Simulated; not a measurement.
**TlBr: what the settings do to the optical spectrum**

Settings are changed, step by step, from a base run on TlBr.

Program: an electronic-structure code. Level of theory: DFT, PBE, plane-wave PAW, default files, scalar-relativistic, independent-particle optical response without local fields. Results are calculated unless marked as measured.

### 1. Set-up

The structure is cubic, space group Pm-3m (No. 221). The conventional cell has a = 3.980 Å, b = 3.980 Å, c = 3.980 Å, α = 90.00°, β = 90.00°, γ = 90.00°. Nearest to Tl lie 8 Br at 3.45 Å. Br has 8 Tl at 3.45 Å nearest. Farther neighbours and most contacts between anions are not listed.

Coordinates:

```cif
data_structure
_symmetry_space_group_name_H-M 'Pm-3m'
_symmetry_Int_Tables_number 221
_cell_length_a 3.9800
_cell_length_b 3.9800
_cell_length_c 3.9800
_cell_angle_alpha 90.000
_cell_angle_beta 90.000
_cell_angle_gamma 90.000
_cell_volume 63.04
loop_
_atom_site_label
_atom_site_type_symbol
_atom_site_symmetry_multiplicity
_atom_site_Wyckoff_symbol
_atom_site_fract_x
_atom_site_fract_y
_atom_site_fract_z
_atom_site_occupancy
Tl1 Tl 1 a 0.00000 0.00000 0.00000 1
Br1 Br 1 b 0.50000 0.50000 0.50000 1
```

### 2. Spectrum

The spectrum is a sum over vertical transitions between filled and empty bands at the fixed density, so many empty bands are needed.

Input file input.yaml:

```yaml
crystal:
  lattice:
    - [3.98, 0.0, 0.0]
    - [0.0, 3.98, 0.0]
    - [0.0, 0.0, 3.98]
  atoms:
    - { symbol: Tl, position: [0.0, 0.0, 0.0] }
    - { symbol: Br, position: [0.5, 0.5, 0.5] }
kpoints:
  mp_grid: { grid: [6, 6, 6] }
scf:
  occupations: { method: fixed }
hamiltonian:
  xc: pbe
  pseudopotentials: { kind: paw }
output:
  optics:
    e_range: [0, 22]
    de: 0.05
    sigma: 0.1
    nscf_kmesh: { grid: [10, 10, 10] }
    bands: { spectra_wanted_up_to: 22 }
```

Started as:

```
> dft run input.yaml --threads 4 --pin off --max-ram 8192MiB --backend cpu --events-out ev --progress --plain --runs-dir out
```

Numbers of over 12 decimals in the logs are rounded to 6 here.

Output:

```text
[...]
Crystal: 2 atoms, lattice volume = 63.045 Å³
Basis set: ecut = 420 eV, 1237 PW (Γ)
Bands: 14, of which v1, the nominal top of the filled ones, is band 10 counted from 1 (9 counted from 0)
[...]
Space group: Pm-3m (ITA 221), of the structure as read, at distance tolerance 4.0e-5 Å
k-points: 20 of 216
[...]
preconditioner: auto → Resta (q_TF=auto, 2.253 Å⁻¹)  ε∞=3.6  [insulator: Δε(μ)=1.850 eV  Ē_g=13.033 eV  n_scr=18 (ndim 8)  ℏωp=20.9 eV  f_vac=0.000  ε∞_Penn≈3.6]
[...]
SCF 1 converged in 12 iterations: F = -14228.993431 eV  dr2 = 9.02e-13
[...]
SCF converged after 12 iterations
Free energy (F): -14228.993431 eV
[...]
Fermi energy:    5.156052 eV
[...]
(head of the table of spectra)
# eps_inf(xx yy zz) = 6.592620 6.592620 6.592620
# eps_inf_bands = all
# eps_inf_summed_bands(xx yy zz) = 6.548573 6.548573 6.548573
# eps_inf_completed(xx yy zz) = 6.592620 6.592620 6.592620
# k_sum = mesh_cells
# eps2_relative_error = 0.0004
# eps_inf_relative_error = 0.0038
# f_sum_n_eff(xx yy zz) = 19.508900 19.508900 19.508900 of n_electrons = 20.000000
# f_sum_n_eff_momentum_only(xx yy zz) = 14.059294 14.059294 14.059294
# n_bands = 45
# n_bands_set_by = photon_energy
# valid_up_to_ev = 32.839241
# evaluated_top_ev = 51.900000
# all_electron_strengths = true
# band_completion = completed
# lanczos_steps = 6
# wanted_up_to_ev = 22.000000
# change_inside_cells = 0.0005 (estimated)
```

Run time: 6.7 s. Hardware: 4 threads of Intel Xeon Platinum 8488C (Sapphire Rapids), shared host; peak memory 0.77 GiB.

This step gave:

- electronic dielectric constant ε∞, mean over x, y and z (by symmetry where fewer were run): 6.593
- absorption onset, first axis (α over 10⁴ cm⁻¹, or the direct gap if that lies higher): 1.905 eV
- main peak of Im epsilon, first axis: 4.780 eV
- centre of weight of the strongest loss peak in the window: 17.86 eV
- photocurrent from vertical transitions in a film 500 nm thick on a perfect mirror (two passes), AM1.5G, no front reflection, all carriers collected: 16.45 mA/cm²
- least direct gap on the mesh: 1.855 eV
- bands summed: 45
- spectra valid up to: 32.84 eV
- program's estimate of the k-sum error in Im epsilon: 0.04 %
- electrons in the f-sum: 19.51

Im ε, any direction against photon energy; read off at these points:

| photon energy (eV) | Im ε, any direction |
| --- | --- |
| 1.50 | 0 |
| 2.00 | 0.524 |
| 2.50 | 1.03 |
| 3.00 | 2.86 |
| 3.50 | 4.25 |
| 4.00 | 7.49 |
| 4.50 | 11.6 |
| 4.80 | 14.7 |
| 5.00 | 13.9 |
| 5.50 | 7.52 |
| 6.00 | 5.25 |
| 6.50 | 4.79 |
| 7.00 | 3.73 |
| 7.50 | 2.90 |
| 8.00 | 1.52 |
| 8.50 | 3.33 |
| 9.00 | 2.83 |
| 9.50 | 3.48 |
| 10.00 | 2.02 |
| 10.50 | 1.43 |
| 11.00 | 1.19 |
| 11.50 | 1.44 |
| 12.00 | 1.46 |
| 12.50 | 1.22 |
| 13.00 | 1.55 |
| 13.50 | 2.19 |
| 14.00 | 1.33 |
| 14.50 | 1.19 |
| 15.00 | 1.25 |
| 15.50 | 1.17 |
| 16.00 | 1.16 |
| 16.50 | 1.10 |
| 17.00 | 0.530 |
| 17.50 | 0.423 |
| 18.00 | 0.461 |
| 18.50 | 0.589 |
| 19.00 | 0.514 |
| 19.50 | 0.289 |
| 20.00 | 0.324 |
| 20.50 | 0.292 |
| 21.00 | 0.356 |
| 21.50 | 0.297 |
| 22.00 | 0.304 |

The most distinct maxima of the Im ε, any direction lie at 4.80 and 9.50 eV, the highest at 4.8 eV. 

### 3. Sum at the mesh points, 9×9×9

Without k·p interpolation the sum runs over the mesh points alone, as most programs do it; it is cheaper and noisier.

input.yaml, as its differences from that of step 2:

```diff
@@ -20,3 +20,4 @@
     sigma: 0.1
-    nscf_kmesh: { grid: [10, 10, 10] }
+    nscf_kmesh: { grid: [9, 9, 9] }
+    kdotp_interpolation: "off"
     bands: { spectra_wanted_up_to: 22 }
```

Output:

```text
[...]
Crystal: 2 atoms, lattice volume = 63.045 Å³
Basis set: ecut = 420 eV, 1237 PW (Γ)
Bands: 14, of which v1, the nominal top of the filled ones, is band 10 counted from 1 (9 counted from 0)
[...]
k-points: 20 of 216
[...]
SCF 1 converged in 12 iterations: F = -14228.993431 eV  dr2 = 9.02e-13
[...]
SCF converged after 12 iterations
Free energy (F): -14228.993431 eV
[...]
Fermi energy:    5.156052 eV
[...]
(head of the table of spectra)
# eps_inf(xx yy zz) = 6.587989 6.587989 6.587989
# eps_inf_bands = all
# eps_inf_summed_bands(xx yy zz) = 6.535611 6.535611 6.535611
# eps_inf_completed(xx yy zz) = 6.587989 6.587989 6.587989
# k_sum = mesh_points (output.optics.kdotp_interpolation: off)
# eps_inf_relative_error = 0.0012
# f_sum_n_eff(xx yy zz) = 18.792686 18.792686 18.792686 of n_electrons = 20.000000
# f_sum_n_eff_momentum_only(xx yy zz) = 13.725736 13.725736 13.725736
# n_bands = 42
# n_bands_set_by = photon_energy
# valid_up_to_ev = 32.207732
# evaluated_top_ev = 48.600000
# all_electron_strengths = true
# band_completion = completed
# lanczos_steps = 7
# wanted_up_to_ev = 22.000000
```

Run time: 2.3 s. Hardware: 4 threads; peak memory 0.43 GiB.

This step gave:

```
electronic dielectric constant ε∞, mean over x, y and z (by symmetry where fewer were run) : 6.588
centre of weight of the strongest loss peak in the window                                  : 17.52 eV
least direct gap on the mesh                                                               : 2.131 eV
bands summed                                                                               : 42
spectra valid up to                                                                        : 32.21 eV
electrons in the f-sum                                                                     : 18.79
```

The sum runs over mesh points 0.18 Å⁻¹ apart with no interpolation, so peaks are partly noise of the mesh and static values carry its error.

The Im ε has structure finer than the step of the table below, so its rows give means over 1 eV, whole bins alone (the curve runs from 0 to 22 eV). Peaks (eV: height): base run 4.8: 14.7, 9.5: 3.48; sum at the mesh points, 9×9×9 4.2: 11.1, 4.8: 19.7, 5.5: 11.8, 6.2: 8.19, 6.6: 6.60, 8.4: 4.97, 9.4: 4.95.

The runs together. Table of Im ε by photon energy; means over each step:

| photon energy (eV) | base run | sum at the mesh points, 9×9×9 |
| --- | --- | --- |
| 1 | 0 | 0 |
| 2 | 0.460 | 0.253 |
| 3 | 2.72 | 2.77 |
| 4 | 7.42 | 7.70 |
| 5 | 11.9 | 11.8 |
| 6 | 5.69 | 5.54 |
| 7 | 4.05 | 4.23 |
| 8 | 2.17 | 2.25 |
| 9 | 2.99 | 2.87 |
| 10 | 2.20 | 2.22 |
| 11 | 1.29 | 1.28 |
| 12 | 1.35 | 1.36 |
| 13 | 1.57 | 1.59 |
| 14 | 1.50 | 1.48 |
| 15 | 1.21 | 1.26 |
| 16 | 1.24 | 1.22 |
| 17 | 0.588 | 0.566 |
| 18 | 0.476 | 0.482 |
| 19 | 0.484 | 0.459 |
| 20 | 0.302 | 0.306 |
| 21 | 0.333 | 0.342 |

ε∞ stays at 6.59, the least direct gap goes from 1.86 to 2.13 eV and the centre of weight of the strongest loss peak goes from 17.9 to 17.5 eV, in 34 % of the base run's time.

### 4. Norm-conserving files

Norm-conserving potentials need a higher cutoff and treat the core region otherwise than PAW, so they check the potentials.

This step: DFT, PBE, plane waves, norm-conserving files, scalar-relativistic, independent-particle optical response without local fields.

input.yaml, the sections that differ from step 3:

```yaml
hamiltonian:
  xc: pbe
  pseudopotentials: { kind: nc }
output:
  optics:
    e_range: [0, 22]
    de: 0.05
    sigma: 0.1
    nscf_kmesh: { grid: [10, 10, 10] }
    bands: { spectra_wanted_up_to: 22 }
# crystal, kpoints, scf: as in step 3
```

Output:

```text
[...]
Crystal: 2 atoms, lattice volume = 63.045 Å³
Basis set: ecut = 820 eV, 3407 PW (Γ)
Bands: 14, of which v1, the nominal top of the filled ones, is band 10 counted from 1 (9 counted from 0)
[...]
k-points: 20 of 216
[...]
SCF 1 converged in 7 iterations: F = -2529.869040 eV  dr2 = 1.11e-8
[...]
SCF converged after 7 iterations
Free energy (F): -2529.869040 eV
[...]
Fermi energy:    5.326146 eV
[...]
(head of the table of spectra)
# eps_inf(xx yy zz) = 6.602090 6.602090 6.602090
# eps_inf_bands = all
# eps_inf_summed_bands(xx yy zz) = 6.551497 6.551497 6.551497
# eps_inf_completed(xx yy zz) = 6.602090 6.602090 6.602090
# k_sum = mesh_cells
# eps2_relative_error = 0.0006
# eps_inf_relative_error = 0.0038
# f_sum_n_eff(xx yy zz) = 19.775000 19.775000 19.775000 of n_electrons = 20.000000
# f_sum_n_eff_momentum_only(xx yy zz) = 18.632332 18.632332 18.632332
# n_bands = 45
# n_bands_set_by = photon_energy
# valid_up_to_ev = 32.913931
# evaluated_top_ev = 51.900000
# band_completion = completed
# lanczos_steps = 11
# wanted_up_to_ev = 22.000000
# change_inside_cells = 0.0005 (estimated)
```

Wall time 10 s (4 threads); peak memory 0.91 GiB; 39 s of CPU time.

This step gave:

```
electronic dielectric constant ε∞, mean over x, y and z (by symmetry where fewer were run)                                                          : 6.602
absorption onset, first axis (α over 10⁴ cm⁻¹, or the direct gap if that lies higher)                                                               : 1.910 eV
main peak of Im epsilon, first axis                                                                                                                 : 4.789 eV
centre of weight of the strongest loss peak in the window                                                                                           : 17.88 eV
photocurrent from vertical transitions in a film 500 nm thick on a perfect mirror (two passes), AM1.5G, no front reflection, all carriers collected : 16.32 mA/cm²
least direct gap on the mesh                                                                                                                        : 1.860 eV
bands summed                                                                                                                                        : 45
spectra valid up to                                                                                                                                 : 32.91 eV
program's estimate of the k-sum error in Im epsilon                                                                                                 : 0.06 %
electrons in the f-sum                                                                                                                              : 19.77
```

The runs together. The Im ε by photon energy; read off at these points:

| photon energy (eV) | base run | norm-conserving files |
| --- | --- | --- |
| 1.50 | 0 | 0 |
| 2.00 | 0.524 | 0.510 |
| 2.50 | 1.03 | 1.02 |
| 3.00 | 2.86 | 2.85 |
| 3.50 | 4.25 | 4.22 |
| 4.00 | 7.49 | 7.43 |
| 4.50 | 11.6 | 11.5 |
| 4.80 | 14.7 | 14.7 |
| 5.00 | 13.9 | 13.9 |
| 5.50 | 7.52 | 7.53 |
| 6.00 | 5.25 | 5.30 |
| 6.50 | 4.79 | 4.76 |
| 7.00 | 3.73 | 3.75 |
| 7.50 | 2.90 | 2.94 |
| 8.00 | 1.52 | 1.52 |
| 8.50 | 3.33 | 3.37 |
| 9.00 | 2.83 | 2.85 |
| 9.50 | 3.48 | 3.50 |
| 10.00 | 2.02 | 2.04 |
| 10.50 | 1.43 | 1.44 |
| 11.00 | 1.19 | 1.20 |
| 11.50 | 1.44 | 1.47 |
| 12.00 | 1.46 | 1.48 |
| 12.50 | 1.22 | 1.23 |
| 13.00 | 1.55 | 1.57 |
| 13.50 | 2.19 | 2.21 |
| 14.00 | 1.33 | 1.36 |
| 14.50 | 1.19 | 1.21 |
| 15.00 | 1.25 | 1.27 |
| 15.50 | 1.17 | 1.19 |
| 16.00 | 1.16 | 1.18 |
| 16.50 | 1.10 | 1.14 |
| 17.00 | 0.530 | 0.545 |
| 17.50 | 0.423 | 0.433 |
| 18.00 | 0.461 | 0.472 |
| 18.50 | 0.589 | 0.601 |
| 19.00 | 0.514 | 0.528 |
| 19.50 | 0.289 | 0.295 |
| 20.00 | 0.324 | 0.328 |
| 20.50 | 0.292 | 0.299 |
| 21.00 | 0.356 | 0.365 |
| 21.50 | 0.297 | 0.306 |
| 22.00 | 0.304 | 0.312 |

ε∞ hardly moves (6.593 to 6.602), the least direct gap stays at 1.86 eV, the onset goes from 1.90 to 1.91 eV and the main peak hardly moves (4.780 to 4.789 eV), at 1.5 times the base run's time.

### 5. All-electron LAPW

An all-electron basis checks the pseudopotential approximation; it sums at mesh points, without interpolation.

This step: DFT, PBE, all-electron LAPW, scalar-relativistic, independent-particle optical response without local fields.

input.yaml, as its differences from that of step 4:

```diff
@@ -14,3 +14,3 @@
   xc: pbe
-  pseudopotentials: { kind: nc }
+  pseudopotentials: { kind: all_electron, lapw: {} }
 output:
```

Output:

```text
[...]
Crystal: 2 atoms, lattice volume = 63.045 Å³
Basis set: ecut = 160.040292 eV, 257 PW (Γ), exchange–correlation at level 2
Bands: 36, of which v1, the nominal top of the filled ones, is band 30 counted from 1 (29 counted from 0)
[...]
k-points: 20 of 216
[...]
SCF 1 converged in 13 iterations: F = -621703.037683 eV  dr2 = 2.70e-13
[...]
SCF converged after 13 iterations
Free energy (F): -621703.037683 eV
[...]
Fermi energy:    8.527199 eV
[...]
(head of the table of spectra)
# eps_inf(xx yy zz) = 6.583828 6.583828 6.583828
# eps_inf_bands = summed_not_served
# eps_inf_summed_bands(xx yy zz) = 6.583828 6.583828 6.583828
# eps_inf_relative_error = 0.0029
# f_sum_n_eff(xx yy zz) = 24.490065 24.490065 24.490065 of n_electrons = 60.000000
# n_bands = 82
# n_bands_set_by = photon_energy
# valid_up_to_ev = 45.089316
# evaluated_top_ev = 279.650000
```

Wall time 13 s (4 threads); peak memory 0.54 GiB.

This step gave:

```
electronic dielectric constant ε∞, mean over x, y and z (by symmetry where fewer were run) : 6.584
centre of weight of the strongest loss peak in the window                                  : 17.46 eV
least direct gap on the mesh                                                               : 1.856 eV
bands summed                                                                               : 82
spectra valid up to                                                                        : 45.09 eV
electrons in the f-sum                                                                     : 24.49
```

The sum runs over mesh points 0.16 Å⁻¹ apart with no interpolation, so peaks are partly noise of the mesh and static values carry its error.

The Im ε has structure finer than the step of the table below, so its rows give means over 0.5 eV, whole bins alone (the curve runs from 0 to 22 eV). Peaks (eV: height): base run 4.80: 14.7, 9.50: 3.48; all-electron LAPW 3.05: 4.07, 3.85: 13.5, 4.95: 18.4, 5.95: 7.66, 7.30: 4.44, 9.40: 4.91, 9.85: 4.19.

The runs together. Table of Im ε by photon energy; means over each step:

| photon energy (eV) | base run | all-electron LAPW |
| --- | --- | --- |
| 1.0 | 0 | 0 |
| 1.5 | 0.00119 | 0.0239 |
| 2.0 | 0.461 | 0.297 |
| 2.5 | 1.14 | 1.23 |
| 3.0 | 2.83 | 3.16 |
| 3.5 | 4.29 | 2.93 |
| 4.0 | 7.32 | 8.47 |
| 4.5 | 11.7 | 11.4 |
| 5.0 | 13.1 | 13.4 |
| 5.5 | 7.81 | 7.56 |
| 6.0 | 5.56 | 6.00 |
| 6.5 | 4.66 | 4.29 |
| 7.0 | 3.91 | 3.92 |
| 7.5 | 2.92 | 3.10 |
| 8.0 | 1.67 | 1.62 |
| 8.5 | 2.98 | 2.98 |
| 9.0 | 2.84 | 2.71 |
| 9.5 | 3.20 | 3.10 |
| 10.0 | 2.07 | 2.35 |
| 10.5 | 1.45 | 1.32 |
| 11.0 | 1.21 | 1.37 |
| 11.5 | 1.41 | 1.39 |
| 12.0 | 1.39 | 1.28 |
| 12.5 | 1.22 | 1.35 |
| 13.0 | 1.54 | 1.49 |
| 13.5 | 2.00 | 2.03 |
| 14.0 | 1.39 | 1.30 |
| 14.5 | 1.20 | 1.28 |
| 15.0 | 1.23 | 1.18 |
| 15.5 | 1.16 | 1.15 |
| 16.0 | 1.22 | 1.27 |
| 16.5 | 1.10 | 1.02 |
| 17.0 | 0.540 | 0.631 |
| 17.5 | 0.430 | 0.362 |
| 18.0 | 0.464 | 0.489 |
| 18.5 | 0.574 | 0.567 |
| 19.0 | 0.512 | 0.520 |
| 19.5 | 0.308 | 0.314 |
| 20.0 | 0.316 | 0.311 |
| 20.5 | 0.301 | 0.337 |
| 21.0 | 0.352 | 0.300 |
| 21.5 | 0.303 | 0.343 |

ε∞ hardly moves (6.593 to 6.584), the least direct gap stays at 1.86 eV and the centre of weight of the strongest loss peak goes from 17.9 to 17.5 eV, at 1.9 times the base run's time. This run lacks the estimate for the higher bands; the summed bands alone gave 6.55 in the other. Part of this change is the error of a sum at mesh points without interpolation, not the method.

### 6. Cost and result

Times are for 4 threads of Intel Xeon Platinum 8488C (Sapphire Rapids), shared host. The runs compared:

| no. | run | least direct gap on the mesh (eV) | centre of weight of the strongest loss peak in the window (eV) | electronic dielectric constant ε∞, mean over x, y and z (by symmetry where fewer were run) | time | memory (GiB) |
| --- | --- | --- | --- | --- | --- | --- |
| 1 | spectrum | 1.855 | 17.86 | 6.593 | 6.7 s | 0.77 |
| 2 | sum at the mesh points, 9×9×9 (k not converged) | 2.131 | 17.52 | 6.588 | 2.3 s | 0.43 |
| 3 | norm-conserving files | 1.860 | 17.88 | 6.602 | 10 s | 0.91 |
| 4 | all-electron LAPW (k not converged) | 1.856 | 17.46 | 6.584 | 13 s | 0.54 |

### 7. Outcome

| Quantity | Value |
| --- | --- |
| electronic dielectric constant ε∞, mean over x, y and z (by symmetry where fewer were run) (independent particles) | 6.59 |
| absorption onset, first axis (α over 10⁴ cm⁻¹, or the direct gap if that lies higher) | 1.90 eV |
| main peak of Im epsilon, first axis | 4.78 eV |
| centre of weight of the strongest loss peak in the window, first axis | 17.9 eV |
| photocurrent from vertical transitions in a film 500 nm thick on a perfect mirror (two passes), AM1.5G, no front reflection, all carriers collected | 16.4 mA/cm² |

ε∞ changes by under 1 % in “all-electron LAPW, against the summed bands alone”, “norm-conserving files” and “sum at the mesh points, 9×9×9”. The absorption coefficient passes 10⁴ cm⁻¹ at 1.90 eV, inside the visible range. Across the runs of step 6 the least direct gap on the mesh runs from 1.86 eV (spectrum) to 2.13 eV (sum at the mesh points, 9×9×9 (k not converged)), while the wall time spans a factor of 5.6. Excitons and phonon-assisted transitions are missing, and so are local fields; PBE gaps are as a rule too small, which pulls the onset down and ε∞ up, while the missing spin-orbit coupling works the other way with such heavy atoms. In the base run ε includes the program's bounded estimate of what the bands above those summed add. Spin-orbit coupling is left out although heavy atoms are present.

[Logs are printed without paths, hosts, clocks, repeated set-up lines and the standing remarks that a program may print on its own settings, such as how far it seeks lower states.]

[Hosts, paths, dates, database ids (printed as entryN), source tags and the programs' standing remarks are cut or masked in the printed files.]
